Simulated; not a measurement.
# Hf2Cu: the spin part of the Knight shift

Wanted: spin susceptibility and spin part of the Knight shift of Hf2Cu, from the response to a Zeeman field.

Calculated with an electronic-structure code; DFT, PBE, plane-wave PAW, default files (PAW set soft_2), collinear spin, scalar-relativistic.

## (1) Starting point

Symmetry: I4/mmm, No. 139, tetragonal system. The conventional cell has a = 3.170 Å, b = 3.170 Å, c = 11.133 Å, α = 90.00°, β = 90.00°, γ = 90.00°. Hf has 4 Cu at 2.86 Å and 8 Hf at 3.01 to 3.17 Å nearest. Nearest to Cu lie 8 Hf at 2.86 Å and 4 Cu at 3.17 Å. Farther neighbours are not listed.

The cell is an entry of the Crystallography Open Database; it need not be the form that is stable at ambient conditions.

## (2) Applying a field to the spins

A field acting on the spins alone polarises the electrons at the Fermi level, and through exchange the cores. The spin density that this leaves at a nucleus gives the contact field (2μ₀/3) μB ρ_s, and its ratio to B is the isotropic contact shift K; the spin-dipolar anisotropy is not included. The field, 300 T, is far above laboratory fields so that the moment stands clear of numerical noise; it splits the spins by 35 meV, against a smearing of 50 meV. The net moment comes from states near the Fermi level, so the mesh must be dense.

File input.yaml:

```yaml
crystal:
  lattice:
    - [-1.58475, 1.58475, 5.56665]
    - [1.58475, -1.58475, 5.56665]
    - [1.58475, 1.58475, -5.56665]
  atoms:
    - { symbol: Hf, position: [0.66, 0.66, 0.0] }
    - { symbol: Hf, position: [0.34, 0.34, 0.0] }
    - { symbol: Cu, position: [0.0, 0.0, 0.0] }
kpoints:
  mp_grid: { grid: [19, 19, 19] }
scf:
  lower_state_search: "off"
  occupations: { method: fermi_dirac, width: 0.05 }
  convergence: { dr2_threshold: 1.0e-10 }
hamiltonian:
  xc: pbe
output:
  efg:
    contact_densities: true
    quadrupole_moments_barn: { Hf: 3.365, Cu: -0.22 }
  forces: false
  dos: { de: 0.02 }
  write_density: true
  write_potential: true
  elf: true
  volumetric_format: npy
magnetization:
  spin_polarized: true
  magnetic_field: 300
```

Started as:

```console
$ dft run input.yaml --threads 4 --pin off --max-ram 8192MiB --backend cpu --events-out ev --progress --plain --runs-dir out
```

Numbers of over 12 decimals in the logs are rounded to 6 here.

Output:

```text
[a pick of lines, long numbers rounded; other set-up, energy and force rows are left out]
Functional definition: PBE
Basis set: ecut = 420 eV, 1087 PW (Γ), FFT grids on a1−a2, a2, a1+a3
Symmetry: 16 space group operations
k-points: 550 of 6859
SCF iter   1: F=—  HF=-38107.368433 eV  |F-HF|=—  |Δ(HF+E_count)|=         —  Δρ=6.14e-1 (↑6.13e-1 ↓6.14e-1)  dr2=9.15e2  dr2_m=4.44e-4  M=0.053 μB ∫|m|=0.053 μB  β_m=1.00  ethr=3.10e-3  ⟨swp⟩=5.1  Hψ=148460  notcnv=0
preconditioner: auto → Kerker (q_TF=auto, 2.839 Å⁻¹)  [metal: Δε(μ)=0.001 eV  Ē_g=17.605 eV  σ=0.050 eV  W_gap=0.00  n_scr=24 (ndim 8)  ℏωp=38.1 eV  f_vac=0.000  D(μ)=3.05/eV (n_scr^D=32)]
SCF iter   2: F=—  HF=-38106.673050 eV  |F-HF|=—  |Δ(HF+E_count)|=   6.95e-1  Δρ=2.54e-1 (↑2.52e-1 ↓2.54e-1)  dr2=6.93e1  dr2_m=3.30e-4  M=0.032 μB ∫|m|=0.032 μB  β_m=0.30  ethr=3.10e-3  ⟨swp⟩=4.1  Hψ=147513  notcnv=0  defer=678
SCF iter   3: F=—  HF=-38072.678330 eV  |F-HF|=—  |Δ(HF+E_count)|=    3.40e1  Δρ=1.36e-1 (↑1.35e-1 ↓1.36e-1)  dr2=2.17e1  dr2_m=1.51e-4  M=0.033 μB ∫|m|=0.033 μB  β_m=0.30  ethr=3.10e-3  ⟨swp⟩=3.9  Hψ=148883  notcnv=0  defer=2110
SCF iter   4: F=—  HF=-38071.432333 eV  |F-HF|=—  |Δ(HF+E_count)|=    1.25e0  Δρ=1.25e-1 (↑1.25e-1 ↓1.25e-1)  dr2=2.91e1  dr2_m=1.57e-4  M=0.032 μB ∫|m|=0.032 μB  β_m=0.30  ethr=3.10e-3  ⟨swp⟩=4.1  Hψ=126943  notcnv=0  defer=1954
SCF iter   5: F=—  HF=-38069.972087 eV  |F-HF|=—  |Δ(HF+E_count)|=    1.46e0  Δρ=8.32e-2 (↑8.23e-2 ↓8.32e-2)  dr2=9.79e0  dr2_m=1.19e-4  M=0.032 μB ∫|m|=0.032 μB  β_m=0.30  ethr=3.10e-3  ⟨swp⟩=3.5  Hψ=120262  notcnv=0  defer=1212
SCF iter   6: F=—  HF=-38070.108186 eV  |F-HF|=—  |Δ(HF+E_count)|=   1.36e-1  Δρ=6.82e-2 (↑6.75e-2 ↓6.82e-2)  dr2=8.29e0  dr2_m=6.05e-5  M=0.035 μB ∫|m|=0.035 μB  β_m=0.30  ethr=3.10e-3  ⟨swp⟩=2.1  Hψ=72838  notcnv=0  defer=1942
SCF iter   7: F=—  HF=-38069.271308 eV  |F-HF|=—  |Δ(HF+E_count)|=   8.37e-1  Δρ=5.04e-2 (↑5.00e-2 ↓5.04e-2)  dr2=4.78e0  dr2_m=2.70e-5  M=0.035 μB ∫|m|=0.035 μB  β_m=0.30  ethr=3.10e-3  ⟨swp⟩=2.0  Hψ=61478  notcnv=0  defer=1935
SCF iter   8: F=—  HF=-38065.377908 eV  |F-HF|=—  |Δ(HF+E_count)|=    3.89e0  Δρ=4.05e-2 (↑4.05e-2 ↓3.83e-2)  dr2=2.76e-1  dr2_m=7.72e-1  M=3.711 μB ∫|m|=3.711 μB  ethr=3.10e-3  ⟨swp⟩=2.3  Hψ=68272  notcnv=0  defer=1911
SCF iter   9: F=—  HF=-38067.714711 eV  |F-HF|=—  |Δ(HF+E_count)|=         —  Δρ=3.75e-2 (↑3.05e-2 ↓3.75e-2)  dr2=2.54e-1  dr2_m=5.61e-1  M=0.859 μB ∫|m|=0.891 μB  β_m=0.30  ethr=3.89e-4  ⟨swp⟩=3.7  Hψ=88212  notcnv=0  defer=1459
SCF iter  10: F=—  HF=-38067.929701 eV  |F-HF|=—  |Δ(HF+E_count)|=   2.15e-1  Δρ=3.36e-2 (↑3.36e-2 ↓2.27e-2)  dr2=1.57e-1  dr2_m=3.43e-1  M=0.570 μB ∫|m|=0.628 μB  β_m=0.30  ethr=3.58e-4  ⟨swp⟩=3.0  Hψ=95482  notcnv=0  defer=1461
[...]
SCF iter  17: F=—  HF=-38068.356358 eV  |F-HF|=—  |Δ(HF+E_count)|=   1.36e-3  Δρ=2.64e-3 (↑2.61e-3 ↓2.64e-3)  dr2=9.82e-3  dr2_m=6.22e-6  M=0.028 μB ∫|m|=0.028 μB  β_m=0.44  ethr=2.68e-7  ⟨swp⟩=3.1  Hψ=107234  notcnv=0  defer=1305  recentre
SCF iter  18: F=—  HF=-38068.354533 eV  |F-HF|=—  |Δ(HF+E_count)|=   1.83e-3  Δρ=1.93e-4 (↑1.93e-4 ↓1.64e-4)  dr2=4.16e-5  dr2_m=8.23e-6  M=0.028 μB ∫|m|=0.028 μB  β_m=0.63  ethr=2.68e-7  ⟨swp⟩=3.0  Hψ=93592  notcnv=0  defer=1305
SCF iter  19: F=—  HF=-38068.354542 eV  |F-HF|=—  |Δ(HF+E_count)|=   8.39e-6  Δρ=1.13e-4 (↑1.13e-4 ↓6.94e-5)  dr2=1.06e-5  dr2_m=5.48e-7  M=0.031 μB ∫|m|=0.031 μB  β_m=0.82  ethr=5.86e-8  ⟨swp⟩=2.0  Hψ=56017  notcnv=0  defer=1305
SCF iter  20: F=—  HF=-38068.354548 eV  |F-HF|=—  |Δ(HF+E_count)|=   5.86e-6  Δρ=3.13e-5 (↑3.13e-5 ↓1.71e-5)  dr2=7.73e-7  dr2_m=7.85e-8  M=0.032 μB ∫|m|=0.032 μB  β_m=0.71  ethr=1.49e-8  ⟨swp⟩=1.7  Hψ=50719  notcnv=0  defer=1305
SCF iter  21: F=—  HF=-38068.354548 eV  |F-HF|=—  |Δ(HF+E_count)|=   7.56e-7  Δρ=1.07e-5 (↑5.30e-6 ↓1.07e-5)  dr2=8.20e-8  dr2_m=1.72e-8  M=0.032 μB ∫|m|=0.032 μB  β_m=0.61  ethr=1.09e-9  ⟨swp⟩=2.1  Hψ=81589  notcnv=0  defer=1305
SCF iter  22: F=—  HF=-38068.354548 eV  |F-HF|=—  |Δ(HF+E_count)|=   5.11e-8  Δρ=1.07e-5 (↑3.53e-6 ↓1.07e-5)  dr2=7.75e-8  dr2_m=7.69e-9  M=0.032 μB ∫|m|=0.032 μB  β_m=0.81  ethr=1.16e-10  ⟨swp⟩=2.1  Hψ=80641  notcnv=0  defer=1305
SCF iter  23: F=—  HF=-38068.354548 eV  |F-HF|=—  |Δ(HF+E_count)|=  3.35e-10  Δρ=8.62e-7 (↑8.62e-7 ↓4.49e-7)  dr2=4.29e-10  dr2_m=1.00e-10  M=0.032 μB ∫|m|=0.032 μB  β_m=0.90  ethr=1.09e-10  ⟨swp⟩=2.0  Hψ=54608  notcnv=0  defer=1305
SCF iter  24: F=-38068.354548 eV  HF=-38068.354548 eV  |F-HF|=6.55e-11  |Δ(HF+E_count)|=  4.66e-10  Δρ=1.69e-7 (↑1.46e-7 ↓1.69e-7)  dr2=3.98e-11  dr2_m=3.46e-12  M=0.032 μB ∫|m|=0.032 μB  β_m=0.95  ethr=1.00e-12  ⟨swp⟩=7.5  Hψ=186663  notcnv=0
SCF iter  25: F=-38068.354548 eV  HF=-38068.354548 eV  |F-HF|=1.46e-11  |Δ(HF+E_count)|=  1.46e-11  Δρ=3.67e-8 (↑3.67e-8 ↓2.75e-8)  dr2=3.08e-12  dr2_m=1.19e-13  M=0.032 μB ∫|m|=0.032 μB  β_m=0.98  ethr=1.00e-12  ⟨swp⟩=2.8  Hψ=125461  notcnv=0
SCF iter  26: F=-38068.354548 eV  HF=-38068.354548 eV  |F-HF|=2.18e-11  |Δ(HF+E_count)|=  7.28e-12  Δρ=1.48e-8 (↑1.15e-8 ↓1.48e-8)  dr2=4.91e-13  dr2_m=3.15e-14  M=0.032 μB ∫|m|=0.032 μB  ethr=1.00e-12  ⟨swp⟩=1.0  Hψ=97216  notcnv=0
SCF converged after 26 iterations
Magnetization: 0.0323 μB (35.5162 up, 35.4838 down)
Absolute magnetization: 0.0326 μB (∫|ρ↑−ρ↓|, with the PAW one-centre terms)
Per-site moments (μB) at R_I (Å): [(0.00556722, 1.180932), (0.00556722, 1.180932), (0.00499582, 1.180932)]
Free energy (F): -38068.354548 eV
Fermi energy:    19.483322 eV
--- PAW observables at the nuclei: V_zz in 10²¹ V/m², potentials from the cell's mean, atoms counted from 1 ---
  atom   1  Hf V_zz =    +1.844472   η = 0.0000   by run symmetry: allowed   C_q = +150.0761 MHz
            electrostatic potential = -14183.085536 V   contact ρ = 7528684.499519 e/Å³   contact ρ_s (e/Å³): all electrons +0.037379, valence +0.036218
  atom   2  Hf V_zz =    +1.844472   η = 0.0000   by run symmetry: allowed   C_q = +150.0761 MHz
            electrostatic potential = -14183.085536 V   contact ρ = 7528684.499519 e/Å³   contact ρ_s (e/Å³): all electrons +0.037379, valence +0.036218
  atom   3  Cu V_zz =    -4.028887   η = 0.0000   by run symmetry: allowed   C_q = +21.4320 MHz
            electrostatic potential = -3764.422330 V   contact ρ = 147574.310678 e/Å³   contact ρ_s (e/Å³): all electrons -0.000691, valence +0.000828
--- Band table (eV; the first three rows and the last of 1100) ---
  k-point 0 ↑: bands = ["-93.6053", "-50.9851", "-50.9851", "-50.9158", "-42.3824", "-42.3011", "-11.3494", "-10.9532", "-10.9532", "-10.7593", "-10.6900", "-10.6900", "7.6641", "7.6799", "7.6799", "7.6815", "7.6950", "7.6998", "7.7016", "7.7016", "7.7199", "7.7258", "7.7258", "7.7405", "7.7405", "7.7458", "11.5495", "15.5580", "15.6493", "15.6626", "16.3402", "16.3402", "16.4866", "17.5885", "18.4157", "20.2335", "21.7355", "21.7355", "22.5765", "22.7444", "22.9220", "22.9220", "23.6146"]
  k-point 1 ↑: bands = ["-93.6053", "-50.9852", "-50.9852", "-50.9158", "-42.3802", "-42.3011", "-11.3455", "-10.9731", "-10.9659", "-10.7456", "-10.7058", "-10.6985", "7.6655", "7.6783", "7.6805", "7.6822", "7.6967", "7.6994", "7.7011", "7.7014", "7.7206", "7.7250", "7.7256", "7.7391", "7.7395", "7.7456", "11.6673", "15.5948", "15.6788", "15.7250", "16.3179", "16.3751", "16.4695", "17.6708", "18.3702", "20.2326", "21.4516", "21.6769", "22.0273", "22.9245", "23.0336", "23.0969", "24.0576"]
  k-point 2 ↑: bands = ["-93.6053", "-50.9855", "-50.9855", "-50.9157", "-42.3739", "-42.3010", "-11.3350", "-11.0163", "-11.0023", "-10.7499", "-10.7230", "-10.7201", "7.6695", "7.6764", "7.6821", "7.6825", "7.6984", "7.6992", "7.7005", "7.7006", "7.7226", "7.7238", "7.7253", "7.7353", "7.7369", "7.7445", "12.0116", "15.6980", "15.7274", "15.8878", "16.2639", "16.4165", "16.5291", "17.8930", "18.2376", "20.2154", "21.0309", "21.4638", "21.5316", "22.6889", "22.9492", "23.5633", "24.9687"]
  k-point 549 ↓: bands = ["-93.5694", "-50.9491", "-50.9490", "-50.8802", "-42.3418", "-42.2661", "-11.2379", "-10.9444", "-10.9171", "-10.7874", "-10.6578", "-10.6480", "7.6969", "7.7159", "7.7170", "7.7195", "7.7280", "7.7358", "7.7374", "7.7404", "7.7566", "7.7567", "7.7602", "7.7786", "7.7792", "7.7800", "13.0763", "13.4521", "15.4614", "15.5718", "16.3764", "16.3771", "16.5157", "18.0030", "18.5198", "20.1454", "20.9480", "21.0152", "23.0182", "23.4927", "24.4767", "25.0787", "25.1025"]
```

Wall time 2 min (4 threads of Arm Neoverse V1, shared host); peak memory 1.8 GiB; 7.7 min of CPU time.

The moment is 0.0323 μB a cell, a spin susceptibility of 20.1 × 10⁻⁶ emu per mole of atoms. With 7.769 T for 1 e/Å³:

| site | nucleus | contact shift (ppm) | from valence states | rest (mostly cores) |
| --- | --- | --- | --- | --- |
| Hf | 177Hf | 968 | 938 | 30 |
| Cu | 63Cu | -18 | 21 | -39 |

The split depends on the files: semicore shells that they treat as valence count in the first part.

## (3) Is the response linear?

The shift is a ratio that holds only while the moment grows in step with the field, so the field is doubled.

Edit input.yaml of step 2 so:

```diff
@@ -22,9 +22,4 @@
   forces: false
-  dos: { de: 0.02 }
-  write_density: true
-  write_potential: true
-  elf: true
-  volumetric_format: npy
 magnetization:
   spin_polarized: true
-  magnetic_field: 300
+  magnetic_field: 600
```

Output:

```text
[a pick of lines, long numbers rounded; other set-up, energy and force rows are left out]
[...]
Basis set: ecut = 420 eV, 1087 PW (Γ), FFT grids on a1+a3, a2+a3, a3
[... 1 set-up line as in the run before ...]
k-points: 550 of 6859
[...]
SCF converged after 26 iterations
Magnetization: 0.0647 μB (35.5323 up, 35.4677 down)
Absolute magnetization: 0.0651 μB (∫|ρ↑−ρ↓|, with the PAW one-centre terms)
Per-site moments (μB) at R_I (Å): [(0.011131, 1.180932), (0.011131, 1.180932), (0.0099882, 1.180932)]
Free energy (F): -38068.355382 eV
Fermi energy:    19.481950 eV
[...]
atom   1  Hf V_zz =    +1.855096   η = 0.0000   by run symmetry: allowed   C_q = +150.9405 MHz
[...]
atom   2  Hf V_zz =    +1.855096   η = 0.0000   by run symmetry: allowed   C_q = +150.9405 MHz
[...]
atom   3  Cu V_zz =    -4.025497   η = 0.0000   by run symmetry: allowed   C_q = +21.4139 MHz
[...]
```

Run time: 1.7 min. Hardware: 4 threads; peak memory 1.8 GiB.

The moment goes from 0.0323 to 0.0647 μB, a factor of 2.00, and the shift of Hf from 968 to 972 ppm. The response is linear on all sites, to 3 % of the larger of shift and valence part or 3 ppm; the largest move is +4 ppm, on Hf.

## (4) Other settings

Each row names what differs in the settings from the first run, the PAW files staying the same unless named (PBE, default files (PAW set soft_2), mesh 19×19×19, fermi dirac smearing of 0.05 eV, cutoff 420 eV, 300 T). Shifts in ppm; times on 4 threads of Arm Neoverse V1, shared host.

```csv
run,time,χ_s (10⁻⁶ emu/mol),Hf,Cu
first run,2 min,20.1,968,-18
volume × 1.040,1.8 min,20.7,943,-56
mesh 10×10×10,21 s,19.2,1010,-70
100 T,1.8 min,20.1,966,-18
```

## (5) Results

```json
{
  "177Hf contact shift": "968 ppm",
  "63Cu contact shift": "-18 ppm",
  "spin susceptibility": "20.1 × 10⁻⁶ emu per mole of atoms"
}
```

What this shows: The spin part of the Knight shift is 968 ppm on Hf and -18 ppm on Cu in the first run. For its size, with shifts under 60 ppm counted as 60, Cu moves most with the settings. No row of the table has a finer mesh on this cell, so the value may still hold a sampling error; the coarser mesh 10×10×10 differs by -52 ppm on Cu. Over the rows of this table on the first cell the shift spans 966 to 1010 ppm on Hf and -70 to -18 ppm on Cu. 1 further run of this session (failed, refused or on trial settings) is not shown. The orbital shift is left out; on d- and f-block metals such as Hf and Cu it can be large. Spin-orbit coupling is missing.

[Logs are printed without paths, hosts, clocks, repeated set-up lines and the standing remarks that a program may print on its own settings, such as how far it seeks lower states.]

[Hosts, paths, dates, database ids (printed as entryN), source tags and the programs' standing remarks are cut or masked in the printed files.]
